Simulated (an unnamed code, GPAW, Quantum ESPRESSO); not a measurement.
# Angle-resolved view of bilayer T-SnO2, part 2 of 6

How far below the vacuum do the levels of bilayer T-SnO2 lie, and where along the normal do they sit? Spin–orbit coupling is left out of the bands unless a step names it.

unnamed code, Quantum ESPRESSO 7.5 and GPAW 26.7.0; DFT, LDA, plane-wave PAW, default files, scalar-relativistic (the session's first sound run).

So far, gap on the k-mesh (eV): step 2 (the crystal that the slab is cut from) 1.77.

### Step 4. Bands by layer

This is the main run. States are solved along the surface zone's path and weighed by where they lie along the normal, since photoemission sees the top layers.

Input file input.yaml:

```yaml
crystal:
  lattice:
    - [3.2341861503, 0.0, 0.0]
    - [-1.6170930752, 2.8008873667, 0.0]
    - [0.0, 0.0, 21.8313392589]
  atoms:
    - { symbol: O, position: [0.6666666667, 0.3333333333, 0.6313321546] }
    - { symbol: Sn, position: [0.0, 1.0, 0.5874009811] }
    - { symbol: O, position: [0.3333333333, 0.6666666667, 0.544709924] }
    - { symbol: O, position: [0.0, 0.0, 0.455290076] }
    - { symbol: Sn, position: [0.3333333333, 0.6666666667, 0.4125990189] }
    - { symbol: O, position: [0.6666666667, 0.3333333333, 0.3686678454] }
kpoints:
  mp_grid: { grid: [12, 12, 1] }
scf:
  occupations: { method: fermi_dirac, width: 0.02 }
  n_extra_bands: 8
hamiltonian:
  xc: lda
  pseudopotentials: { kind: paw }
output:
  forces: true
  write_potential: true
  volumetric_format: []
  efg: { contact_densities: true }
  dos:
    projected: true
    de: 0.05
    e_range: [-30, 12]
    method: { smearing: { sigma: 0.12, scheme: gaussian } }
  eigenstates:
    kpoints:
      - [0.33333333, 0.33333333, 0.0]
      - [0.31666667, 0.31666667, 0.0]
      - [0.3, 0.3, 0.0]
      - [0.28333333, 0.28333333, 0.0]
      - [0.26666667, 0.26666667, 0.0]
      - [0.25, 0.25, 0.0]
      # [... 40 more points ...]
      - [0.36666667, 0.26666667, 0.0]
      - [0.35, 0.3, 0.0]
    e_range: [-8.0, 6.0]
    unfold:
      supercell_matrix: [[1, 0, 0], [0, 1, 0], [0, 0, 1]]
      layers:
        axis: 3
        edges: [0.185445, 0.427375, 0.558607, 0.558707, 0.814555]
```

Run with:

```console
> dft run input.yaml --threads 4 --pin off --max-ram 12288MiB --backend cpu --events-out ev --progress --plain --runs-dir out
```

Numbers of over 12 decimals in the logs are rounded to 6 here.

Log:

```text
[...]
Crystal: 6 atoms, lattice volume = 197.761 Å³
Basis set: ecut = 420 eV, 3949 PW (Γ)
Bands: 34, of which v1, the nominal top of the filled ones, is band 26 counted from 1 (25 counted from 0)
Symmetry: 12 space group operations
[...]
k-points: 19 of 144
[...]
SCF iter   1: F=—  HF=-13979.090241 eV  |F-HF|=—  |Δ(HF+E_count)|=         —  Δρ=1.22e-2  dr2=2.65e-1  ethr=1.77e-3  ⟨swp⟩=10.4  Hψ=3795  notcnv=0
[...]
SCF iter   8: F=-13979.013430 eV  HF=-13979.013429 eV  |F-HF|=1.60e-7  |Δ(HF+E_count)|=   2.19e-7  Δρ=4.87e-6  dr2=3.12e-8  ethr=1.92e-10  ⟨swp⟩=20.7  Hψ=6778  notcnv=0
SCF 1 converged in 8 iterations: F = -13979.013430 eV  dr2 = 3.12e-8
[...]
SCF converged after 8 iterations
Free energy (F): -13979.013430 eV
[...]
Internal energy: -13979.013430 eV  (E = F + TS)
E sigma→0 (E₀):  -13979.013430 eV
Fermi energy:    -1.046819 eV
[...]
--- Forces (eV/Å), atoms counted from 1 ---
  atom   1  O      0.00000000    -0.00000000     0.03286017
  atom   2  Sn     0.00000000     0.00000000     0.10719247
  atom   3  O     -0.00000000     0.00000000     0.02125394
  atom   4  O      0.00000000    -0.00000000    -0.02125394
  atom   5  Sn    -0.00000000    -0.00000000    -0.10719247
  atom   6  O     -0.00000000     0.00000000    -0.03286017
  max |Σ_I F_I| component: 1.39e-17 eV/Å
[...]
atom   1  O  V_zz =    -7.783347   η = 0.0000   by run symmetry: allowed
            electrostatic potential = -614.462758 V   contact ρ = 2126.617424 e/Å³
  atom   2  Sn V_zz =   +15.018222   η = 0.0000   by run symmetry: allowed
            electrostatic potential = -8161.566789 V   contact ρ = 1231328.188890 e/Å³
  atom   3  O  V_zz =    -6.465486   η = 0.0000   by run symmetry: allowed
            electrostatic potential = -614.424384 V   contact ρ = 2126.646509 e/Å³
  atom   4  O  V_zz =    -6.465486   η = 0.0000   by run symmetry: allowed
            electrostatic potential = -614.424384 V   contact ρ = 2126.646509 e/Å³
  atom   5  Sn V_zz =   +15.018222   η = 0.0000   by run symmetry: allowed
            electrostatic potential = -8161.566789 V   contact ρ = 1231328.188890 e/Å³
  atom   6  O  V_zz =    -7.783347   η = 0.0000   by run symmetry: allowed
            electrostatic potential = -614.462758 V   contact ρ = 2126.617424 e/Å³
--- Band table (eV; the first three rows and the last of 19) ---
  k-point 0: bands = [... 22 lower, -3.2430, -3.1569, -3.1569, -2.4773, -0.0518, 1.2640, 3.3827, 3.8330, ... 4 higher]
  k-point 1: bands = [... 22 lower, -3.1576, -3.0125, -2.9263, -2.3297, 0.3730, 1.4612, 3.6255, 4.0333, ... 4 higher]
  k-point 2: bands = [... 22 lower, -3.0413, -2.8255, -2.6998, -2.1966, 1.2864, 1.9743, 4.1642, 4.5297, ... 4 higher]
  k-point 18: bands = [... 22 lower, -2.5582, -2.4623, -2.4623, -2.1943, 4.0187, 4.0187, 7.2829, 7.2829, ... 4 higher]
```

It took 4.1 s on 4 threads of Intel Xeon Platinum 8559C (Emerald Rapids), shared host; peak memory 0.65 GiB; 14 s of CPU time.

Numbers from this step:

```
free energy                                                         : -13979.0134 eV
Fermi energy                                                        : -1.047 eV
ionisation potential, upper face                                    : 8.340 eV
upper vacuum level less the lowest empty level (Kohn–Sham affinity) : 6.278 eV
ionisation potential, lower face                                    : 8.340 eV
```

A(k,E), total over k along the path and E. Zero: valence-band maximum.

Ten even steps from '0' (0.03 eV⁻¹) to '9' (6.47 eV⁻¹), each cell a mean:
```
000000220000000001321111000000
000000022100000122100000000000
000000001111111110000000000000
000000000101110100000000000000
000000000010001000000000000000
000000000001210000000000000000
000000000000000000000000000000
000000000000000000000000000000
000000000000000000000000000000
445443322221112222333333334444
443333444433334455566655544444
001222345679996544333333331000
000124433358986421111122212100
012321123553235543221100011110
332112224310001234321000001223
111222332101110122333322211121
554332221133333212222222233444
432222112310001221122222223444
011110122000000012100122221100
000001220000000001210000000000
000012100000000000122100000000
001221000000000000012221111000
```
Columns: k along the path (Å⁻¹) from 0 to 3.06; rows upwards: E (eV) from -6.63 to 4.92.

A(k,E), top over k along the path and E. Zero: valence-band maximum.

Ten even steps from '_' (0.01 eV⁻¹) to '@' (2.30 eV⁻¹), each cell a mean:
```
____________::::__________________..--::........____________
______________::::..__________..::::..______________________
________________....::............__________________________
__________________..__......__..____________________________
____________________..______..______________________________
______________________..::..________________________________
____________________________________________________________
____________________________________________________________
____________________________________________________________
========----::::::::::......::::::::::::::::::::------======
==----::----------------------====++++++++++++++++==========
____....::::--==++**##@@@@@@**++==------------------..______
______..::----------++######**==::..........::::........____
__..::::::....::::====::..::======--::......______........__
----::....::::::--::..______..::--==--::..__________....::--
......::::::::--..____......____....------::::::::..........
======--::::::..__..::--::::--..__....::::::::::::----======
----::..........::::..______..::::..__..::::::::::::::------
____......__..::..______________..::..____..::::::::....____
__________..::..__________________..::..____________________
________..::..______________________..::::..________________
____..::::..__________________________....::::........______
```
Columns: k along the path (Å⁻¹) from 0 to 3.06; rows upwards: E (eV) from -6.63 to 4.92.

A(k,E), middle over k along the path and E. Zero: valence-band maximum.

Values in eV⁻¹, 12 rows by 16 columns, each cell a mean:
```
0.02 0.03 0.06 0.41 0.34 0.08 0.06 0.06 0.18 0.49 0.35 0.21 0.20 0.09 0.03 0.02
0.01 0.01 0.02 0.04 0.30 0.35 0.33 0.33 0.38 0.13 0.03 0.02 0.02 0.02 0.01 0.01
0.02 0.02 0.02 0.02 0.05 0.25 0.22 0.27 0.12 0.03 0.02 0.02 0.02 0.02 0.02 0.02
0.03 0.03 0.03 0.03 0.04 0.05 0.14 0.08 0.04 0.03 0.03 0.03 0.03 0.03 0.03 0.03
0.15 0.16 0.18 0.19 0.16 0.11 0.08 0.09 0.13 0.14 0.14 0.14 0.15 0.16 0.16 0.15
1.29 1.13 0.98 0.97 0.97 0.86 0.58 0.75 1.08 1.23 1.30 1.23 1.11 1.10 1.22 1.29
0.14 0.32 0.73 1.05 1.12 1.40 2.36 1.78 0.94 0.61 0.53 0.69 0.89 0.72 0.34 0.13
0.43 0.68 0.56 0.45 0.81 1.42 0.98 1.32 1.32 0.88 0.49 0.30 0.20 0.36 0.51 0.41
0.80 0.58 0.74 0.82 0.87 0.42 0.51 0.43 0.59 0.88 0.93 0.76 0.68 0.61 0.64 0.83
1.05 0.93 0.68 0.55 0.57 0.63 0.37 0.49 0.66 0.44 0.56 0.65 0.60 0.74 0.95 1.04
0.10 0.17 0.21 0.51 0.32 0.05 0.04 0.04 0.14 0.53 0.30 0.22 0.33 0.27 0.13 0.10
0.05 0.27 0.60 0.26 0.03 0.02 0.02 0.02 0.02 0.11 0.50 0.47 0.31 0.29 0.17 0.05
```
Columns: k along the path (Å⁻¹) from 0 to 3.06; rows upwards: E (eV) from -6.63 to 4.92.

Peaks of A(k,E) at the labelled points: for each region the eleven nearest the zero at most, each over 6 % of that point's highest, and the highest may be left out; weight and spread sum the levels within three half widths or 0.3 eV, so near peaks share levels. Peaks of the spectral function, the first 40 of 64 rows:

| point | weight on | E (eV) | A (1/eV) | weight near the peak | rms spread of levels (eV) |
| --- | --- | --- | --- | --- | --- |
| K | total | -4.35 | 2.889 | 3 | 0.174 |
| K | total | -3.99 | 4.944 | 4 | 0.257 |
| K | total | -3.65 | 3.026 | 3 | 0.168 |
| K | total | -2.81 | 4.424 | 2 | 0 |
| K | total | -0.37 | 6.338 | 4 | 0.136 |
| K | top | -3.99 | 1.788 | 1.245 | 0.226 |
| K | top | -3.67 | 0.905 | 1.032 | 0.157 |
| K | top | -2.81 | 1.443 | 0.653 | 0 |
| K | top | -0.37 | 1.954 | 1.291 | 0.145 |
| K | middle | -4.35 | 1.566 | 1.156 | 0.184 |
| K | middle | -3.99 | 1.495 | 1.672 | 0.3 |
| K | middle | -3.65 | 1.379 | 1.04 | 0.178 |
| K | middle | -2.81 | 1.656 | 0.745 | 0 |
| K | middle | -0.35 | 2.768 | 1.578 | 0.114 |
| Γ | total | -3.83 | 2.482 | 2 | 0.192 |
| Γ | total | -3.47 | 2.522 | 2 | 0.192 |
| Γ | total | -1.77 | 6.131 | 5 | 0.156 |
| Γ | total | -1.49 | 7.435 | 9 | 0.295 |
| Γ | total | -1.09 | 8.888 | 6 | 0.182 |
| Γ | total | -0.37 | 2.655 | 1 | 0 |
| Γ | total | 2.07 | 2.202 | 1 | 0 |
| Γ | total | 3.39 | 2.183 | 1 | 0 |
| Γ | top | -3.83 | 0.726 | 0.616 | 0.191 |
| Γ | top | -3.47 | 0.813 | 0.616 | 0.191 |
| Γ | top | -1.47 | 2.256 | 2.767 | 0.268 |
| Γ | top | -1.09 | 3.262 | 2.082 | 0.17 |
| Γ | top | -0.37 | 0.961 | 0.368 | 0 |
| Γ | top | 2.07 | 0.831 | 0.379 | 0 |
| Γ | top | 3.39 | 0.766 | 0.351 | 0 |
| Γ | middle | -3.85 | 1.144 | 0.845 | 0.19 |
| Γ | middle | -3.47 | 0.977 | 0.845 | 0.19 |
| Γ | middle | -1.79 | 3.743 | 2.708 | 0.16 |
| Γ | middle | -1.49 | 3.218 | 3.78 | 0.303 |
| Γ | middle | -1.07 | 2.601 | 1.993 | 0.201 |
| Γ | middle | -0.37 | 0.824 | 0.299 | 0 |
| Γ | middle | 2.07 | 0.631 | 0.283 | 0 |
| Γ | middle | 3.39 | 0.808 | 0.37 | 0 |
| M | total | -6.45 | 2.172 | 1 | 0 |
| M | total | -4.85 | 2.363 | 1 | 0 |
| M | total | -4.31 | 2.468 | 1 | 0 |

The DOS has structure finer than the step of the table below, so its rows give means over 1 eV, whole bins alone (the curve runs from -22.4 to 9.39 eV). Peaks (eV: height): total -19.6: 39.2, -15.0: 6.62, -0.4: 8.64; O 2p -3.6: 4.15, -2.0: 4.19, -0.4: 8.43, 0.0: 7.41; Sn 5p 7.7: 1.60, 7.9: 1.58, 8.6: 1.87, 9.3: 1.51; Sn 5s -6.9: 1.15, -6.5: 1.12, 5.1: 1.31, 5.5: 1.61; O 2s -20.4: 1.29, -16.8: 2.14, -15.0: 5.01.

DOS against E, zero at the valence-band maximum; means over each step; values in states/eV/cell:

| E (eV) | total | O 2p | Sn 5p | Sn 5s | O 2s | Sn 4d |
| --- | --- | --- | --- | --- | --- | --- |
| -21 | 0.917 | 0.00920 | 0.00686 | 0.00512 | 0.150 | 0.745 |
| -20 | 15.1 | 0.158 | 0.0988 | 0.0413 | 0.592 | 14.2 |
| -19 | 3.98 | 0.00944 | 0.00489 | 6.6e-4 | 0.00455 | 3.96 |
| -18 | 0.924 | 0.0138 | 0.115 | 0.165 | 0.507 | 0.120 |
| -17 | 2.31 | 0.0395 | 0.477 | 0.137 | 1.49 | 0.152 |
| -16 | 1.34 | 0.0135 | 0.221 | 0.00975 | 0.967 | 0.118 |
| -15 | 3.43 | 0.0238 | 0.217 | 0.0512 | 2.61 | 0.517 |
| -14 | 0.00290 | 2.0e-5 | 3.3e-5 | 1.1e-4 | 0.00221 | 5.2e-4 |
| -13 | 0 | 0 | 0 | 0 | 0 | 0 |
| -12 | 0 | 0 | 0 | 0 | 0 | 0 |
| -11 | 0 | 0 | 0 | 0 | 0 | 0 |
| -10 | 0 | 0 | 0 | 0 | 0 | 0 |
| -9 | 0 | 0 | 0 | 0 | 0 | 0 |
| -8 | 0 | 0 | 0 | 0 | 0 | 0 |
| -7 | 1.45 | 0.787 | 0.00400 | 0.597 | 0.0523 | 0.00567 |
| -6 | 1.33 | 0.721 | 0.00563 | 0.488 | 0.104 | 0.00534 |
| -5 | 1.64 | 1.07 | 0.218 | 0.219 | 0.120 | 0.00646 |
| -4 | 3.93 | 2.88 | 0.666 | 0.103 | 0.211 | 0.0241 |
| -3 | 2.90 | 2.34 | 0.416 | 0.0137 | 0.0834 | 0.0175 |
| -2 | 3.22 | 2.79 | 0.294 | 0.0129 | 0.0705 | 0.0209 |
| -1 | 5.32 | 5.05 | 0.0960 | 0.00404 | 0.0366 | 0.0576 |
| 0 | 4.21 | 4.09 | 0.0188 | 0.00792 | 0.0126 | 0.0285 |
| 1 | 0 | 0 | 0 | 0 | 0 | 0 |
| 2 | 0.0594 | 0.0171 | 0.00159 | 0.0285 | 0.0108 | 1.1e-4 |
| 3 | 0.222 | 0.0769 | 0.0125 | 0.0928 | 0.0351 | 3.3e-4 |
| 4 | 0.579 | 0.227 | 0.0343 | 0.236 | 0.0679 | 7.6e-4 |
| 5 | 1.91 | 0.795 | 0.0344 | 0.899 | 0.0878 | 0.00193 |
| 6 | 1.66 | 0.600 | 0.277 | 0.641 | 0.0643 | 0.00108 |
| 7 | 1.43 | 0.135 | 1.02 | 0.0209 | 0.185 | 0.00113 |
| 8 | 1.96 | 0.180 | 1.14 | 0.0235 | 0.154 | 0.00105 |

Simulated valence spectra by photon energy, shown to 13 eV, since a deeper line would dwarf them at some energies; the 100 % can be that line's tail at the edge; this run's widths, added to any smearing of the DOS itself: Gaussian 0.45 eV, Lorentzian 0.05 eV plus 0.08 an eV of depth. The intensity by binding energy, zero at the valence-band maximum; values in % of the maximum within 13 eV:

| binding energy (eV) | 21.2 eV | 100 eV | 250 eV | 1486.7 eV | 8047.8 eV |
| --- | --- | --- | --- | --- | --- |
| -1 | 1.39 | 1.59 | 2.20 | 7.95 | 2.47 |
| 0 | 69.3 | 68.9 | 69.2 | 62.6 | 12.5 |
| 1 | 78.1 | 78.7 | 80.2 | 88.2 | 20.9 |
| 2 | 43.2 | 43.3 | 46.0 | 64.1 | 27.1 |
| 3 | 38.0 | 37.9 | 42.0 | 71.5 | 36.6 |
| 4 | 40.1 | 41.0 | 48.2 | 99.0 | 61.8 |
| 5 | 15.8 | 17.2 | 22.4 | 62.1 | 51.4 |
| 6 | 11.2 | 13.4 | 19.1 | 69.5 | 76.7 |
| 7 | 10.3 | 12.1 | 17.3 | 69.1 | 81.4 |
| 8 | 1.64 | 2.49 | 4.92 | 27.9 | 15.6 |
| 9 | 0.649 | 1.56 | 4.11 | 27.7 | 10.00 |
| 10 | 0.379 | 1.52 | 4.63 | 32.8 | 10.2 |
| 11 | 0.256 | 1.78 | 5.85 | 41.7 | 12.2 |
| 12 | - | 2.43 | 8.17 | 56.7 | 16.4 |

Maxima picked by a test of local sharpness, so broad peaks and shoulders can be missing; peaks within 0.45 eV of a curve's cut are left out. Valence peaks, by row:

| photon energy (eV) | binding energy (eV) | height (% of the maximum within 13 eV) | main shell | its share (%) |
| --- | --- | --- | --- | --- |
| 21.2 | 6.533 | 13.13 | O 2p | 99.3 |
| 21.2 | 3.633 | 45.17 | O 2p | 95.29 |
| 21.2 | 1.883 | 43.66 | O 2p | 97.78 |
| 21.2 | 0.4328 | 100 | O 2p | 99.84 |
| 100 | 19.68 | 70.74 | Sn 4d | 92.61 |
| 100 | 15.13 | 25.39 | O 2s | 78.49 |
| 100 | 6.533 | 15.47 | O 2p | 82.51 |
| 100 | 3.633 | 45.49 | O 2p | 92.83 |
| 100 | 0.4328 | 100 | O 2p | 98.87 |
| 250 | 19.68 | 315.4 | Sn 4d | 95.9 |
| 250 | 15.18 | 78.71 | O 2s | 69.39 |
| 250 | 6.533 | 21.85 | O 2p | 56.96 |
| 250 | 3.683 | 51.99 | O 2p | 78.62 |
| 250 | 1.933 | 46.37 | O 2p | 87.91 |
| 250 | 0.4328 | 100 | O 2p | 95.48 |
| 1487 | 19.68 | 3038 | Sn 4d | 98.6 |
| 1487 | 15.18 | 411.3 | Sn 4d | 55.3 |
| 1487 | 6.583 | 82.81 | Sn 5s | 55.85 |
| 1487 | 3.833 | 100 | Sn 5p | 27.8 |
| 1487 | 2.033 | 64.24 | O 2p | 34.56 |
| 1487 | 0.6328 | 93.49 | O 2p | 53.85 |
| 8048 | 19.68 | 718.4 | Sn 4d | 96.91 |
| 8048 | 15.18 | 135.1 | O 2s | 50.11 |
| 8048 | 6.583 | 100 | Sn 5s | 89.98 |
| 8048 | 4.283 | 63.15 | Sn 5p | 41.27 |

From the valence-band maximum. The planar mean, electrostatic potential by z:

| z (Å) | planar mean, electrostatic potential (eV) |
| --- | --- |
| 0.0 | 8.34 |
| 0.5 | 8.34 |
| 1.0 | 8.34 |
| 1.5 | 8.34 |
| 2.0 | 8.34 |
| 2.5 | 8.34 |
| 3.0 | 8.34 |
| 3.5 | 8.34 |
| 4.0 | 8.34 |
| 4.5 | 8.34 |
| 5.0 | 8.34 |
| 5.5 | 8.34 |
| 6.0 | 8.32 |
| 6.5 | 8.23 |
| 7.0 | 7.73 |
| 7.5 | 3.91 |
| 8.0 | -5.04 |
| 8.5 | -6.39 |
| 9.0 | -0.916 |
| 9.5 | -6.60 |
| 10.0 | -5.28 |
| 10.5 | 3.73 |
| 11.0 | 6.49 |
| 11.5 | 0.726 |
| 12.0 | -7.48 |
| 12.5 | -3.76 |
| 13.0 | -1.67 |
| 13.5 | -7.74 |
| 14.0 | -2.11 |
| 14.5 | 6.19 |
| 15.0 | 8.00 |
| 15.5 | 8.28 |
| 16.0 | 8.33 |
| 16.5 | 8.34 |
| 17.0 | 8.34 |
| 17.5 | 8.34 |
| 18.0 | 8.34 |
| 18.5 | 8.34 |
| 19.0 | 8.34 |
| 19.5 | 8.34 |
| 20.0 | 8.34 |
| 20.5 | 8.34 |
| 21.0 | 8.34 |
| 21.5 | 8.34 |

The intensity has structure finer than the step of the table below, so its rows give means over 1 eV, whole bins alone (the curve runs from -22.4 to 1.39 eV). Peaks (eV: height): O K -0.4: 99.2; O K, E along x -3.6: 50.6, -0.9: 80.0; O K, E along y -3.6: 50.6, -0.9: 80.0; O K, E along z -0.1: 191.

Shapes are the site's partial DOS without matrix elements, which overweights lines from ligand s bands. Intensity against emission energy less the core level's binding energy, zero at the valence-band maximum; means over each step; values in % of the unpolarised maximum:

| emission energy less the core level's binding energy (eV) | O K | O K, E along x | O K, E along y | O K, E along z |
| --- | --- | --- | --- | --- |
| -21 | 0.490 | 0.442 | 0.442 | 0.587 |
| -20 | 0.909 | 0.889 | 0.889 | 0.949 |
| -19 | 0.666 | 0.667 | 0.667 | 0.663 |
| -18 | 0.464 | 0.387 | 0.387 | 0.617 |
| -17 | 0.493 | 0.369 | 0.369 | 0.742 |
| -16 | 0.412 | 0.361 | 0.361 | 0.514 |
| -15 | 0.371 | 0.390 | 0.390 | 0.334 |
| -14 | 0.266 | 0.289 | 0.289 | 0.219 |
| -13 | 0.243 | 0.270 | 0.270 | 0.189 |
| -12 | 0.279 | 0.318 | 0.318 | 0.202 |
| -11 | 0.359 | 0.418 | 0.418 | 0.240 |
| -10 | 0.510 | 0.609 | 0.609 | 0.311 |
| -9 | 0.850 | 1.05 | 1.05 | 0.452 |
| -8 | 2.15 | 2.80 | 2.80 | 0.858 |
| -7 | 9.77 | 13.3 | 13.3 | 2.77 |
| -6 | 11.5 | 15.2 | 15.2 | 4.30 |
| -5 | 17.3 | 19.4 | 19.4 | 13.2 |
| -4 | 37.6 | 41.8 | 41.8 | 29.2 |
| -3 | 37.0 | 43.5 | 43.5 | 24.0 |
| -2 | 41.1 | 44.3 | 44.3 | 34.8 |
| -1 | 73.4 | 69.1 | 69.1 | 82.2 |
| 0 | 60.1 | 30.4 | 30.4 | 120 |

Shapes are the site's partial DOS without matrix elements, which overweights lines from ligand s bands. Emission peaks, by row:

| line | energy (eV) | height (%) |
| --- | --- | --- |
| O K | -6.533 | 13.24 |
| O K | -3.633 | 43.7 |
| O K | -1.933 | 44.29 |
| O K | -0.4328 | 100 |
| O K, E along x | -6.533 | 18.02 |
| O K, E along x | -3.583 | 50.68 |
| O K, E along x | -1.983 | 45.02 |
| O K, E along x | -0.9328 | 80.03 |
| O K, E along y | -6.533 | 18.02 |
| O K, E along y | -3.583 | 50.68 |
| O K, E along y | -1.983 | 45.02 |
| O K, E along y | -0.9328 | 80.03 |
| O K, E along z | -3.833 | 31.34 |
| O K, E along z | -1.933 | 43.21 |
| O K, E along z | -0.08284 | 191.3 |

The spectra weight each projected shell by its atomic cross section (Dirac–Hartree–Slater) and angular factor, for unpolarised light with the analyser at 54.7° from the beam. Broadening, on top of any smearing of the DOS itself: a Gaussian of 0.45 eV and a Lorentzian of 0.05 eV plus 0.08 times the binding energy (full widths), Fermi edge at 300 K. Each atom is damped by exp[−depth/(λ cos θ)], θ = 30° from the normal, λ from the universal curve. Curves are cut 10 eV under the photon energy, above any shell that the free atom's threshold puts out of reach, or at the lower edge of the window: 11.2 eV at 21.2 eV, 22.4 eV at 100 eV, 22.4 eV at 250 eV, 22.4 eV at 1486.7 eV and 22.4 eV at 8047.8 eV. Dipole terms alone, which is rough above 3 keV; no background, satellites or final-state effects.

How the area divides among the shells (%):

| shell | 21.2 eV | 100 eV | 250 eV | 1486.7 eV | 8047.8 eV |
| --- | --- | --- | --- | --- | --- |
| O 2s | 0.0 | 15.9 | 17.5 | 8.0 | 11.3 |
| O 2p | 98.0 | 50.1 | 19.5 | 1.6 | 0.4 |
| Sn 5s | 0.0 | 0.5 | 0.8 | 1.4 | 9.8 |
| Sn 5p | 2.0 | 0.3 | 0.6 | 1.3 | 5.0 |
| Sn 4d | 0.0 | 33.2 | 61.6 | 87.8 | 73.5 |

Cross sections used, in Mb an electron:

| shell | 21.2 eV | 100 eV | 250 eV | 1486.7 eV | 8047.8 eV |
| --- | --- | --- | --- | --- | --- |
| O 2s | - | 0.26 | 0.059 | 9.4e-4 | 7.3e-6 |
| O 2p | 2.7 | 0.29 | 0.023 | 6.3e-5 | 9.4e-8 |
| Sn 5s | 0.0091 | 0.032 | 0.010 | 6.1e-4 | 2.4e-5 |
| Sn 5p | 0.64 | 0.012 | 0.0049 | 3.7e-4 | 7.9e-6 |
| Sn 4d | - | 0.20 | 0.074 | 0.0037 | 1.7e-5 |

[end of part 2 of 6]

[Logs are printed without paths, hosts, clocks, repeated set-up lines and the standing remarks that a program may print on its own settings, such as how far it seeks lower states.]

[Hosts, paths, dates, database ids (printed as entryN), source tags and the programs' standing remarks are cut or masked in the printed files.]

[Maps of the electrostatic potential energy from the unnamed code leave out the sawtooth potential of an applied field or a dipole correction, so their vacuum need not be flat; work functions include it.]
